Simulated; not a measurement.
In doubt: masses and optical values from hybrid runs of this build are listed as unsure (in some of the runs), which bears on the screening that GW takes from such a start.

System: Bi2Se3 (Paraguanajuatite).

```yaml
crystal:
  lattice:
    - [2.07150, 1.19598, 9.54533]
    - [-2.07150, 1.19598, 9.54533]
    - [0.00000, -2.39196, 9.54533]
  atoms:
    - { symbol: Bi, position: [0.40080, 0.40080, 0.40080] }
    - { symbol: Bi, position: [0.59920, 0.59920, 0.59920] }
    - { symbol: Se, position: [0.00000, 0.00000, 0.00000] }
    - { symbol: Se, position: [0.21170, 0.21170, 0.21170] }
    - { symbol: Se, position: [0.78830, 0.78830, 0.78830] }
```

The cell and positions come from the Crystallography Open Database and are kept as given unless a step says otherwise. Spin-orbit coupling is left out unless a run names it. PAW set soft_2, made with PBE.

Gaps computed with an electronic-structure code without a self-energy: HSE06 0.65 eV, PBE0 1.19 eV and LDA 0.10 eV.

**Question.** Estimate the G0W0@HSE06 gap with 4×4×4 mesh, 423 empty bands, screening to 120 eV, default PAW files.

About 0.64 eV: on its mesh the run moves the gap from 0.65 eV by −0.005 eV. Among the scalar-relativistic levels given, HSE06 is nearest (+0.01 eV). Bands and cutoff are finite, so the gap is not at the basis limit. The miss can reach some tenths of an eV and take either sign; the mesh is an error of its own. The many-body steps are scalar-relativistic: spin-orbit coupling is not in them.

Wall times in the study that this comes from, which may hold more runs than are used here (Bi2Se3, 5 atoms, cutoff 420 eV), all on 1 × NVIDIA H100 80GB HBM3 (shared by up to 6 runs) with 3 threads of AMD EPYC 7R13 (Zen 3), shared host:

| run | level | k-mesh | empty bands | screening cutoff | frequencies | wall time |
| --- | --- | --- | --- | --- | --- | --- |
| SCF and bands | HSE06 | 4×4×4 | – | – | – | 30 s |
| G0W0 | HSE06 | 4×4×4 | 423 | 120 eV | contour deformation | 83 s |
| SCF and bands | PBE0 | 4×4×4 | – | – | – | 38 s |
| SCF and bands | LDA | 6×6×6 | – | – | – | 8.2 s |

[Paths, hosts, dates, memory and timing lines, banners, echoed tables and standing remarks are left out of the program output.]

[Logs are printed without paths, hosts, clocks, repeated set-up lines and the standing remarks that a program may print on its own settings, such as how far it seeks lower states.]

[Runs of the session that timed out or met a known fault of the program may be left out.]

[Cells called generated may have been cut or substituted from an entry of the Crystallography Open Database or the Materials Project.]

[Hosts, paths, dates, database ids (printed as entryN), source tags and the programs' standing remarks are cut or masked in the printed files.]
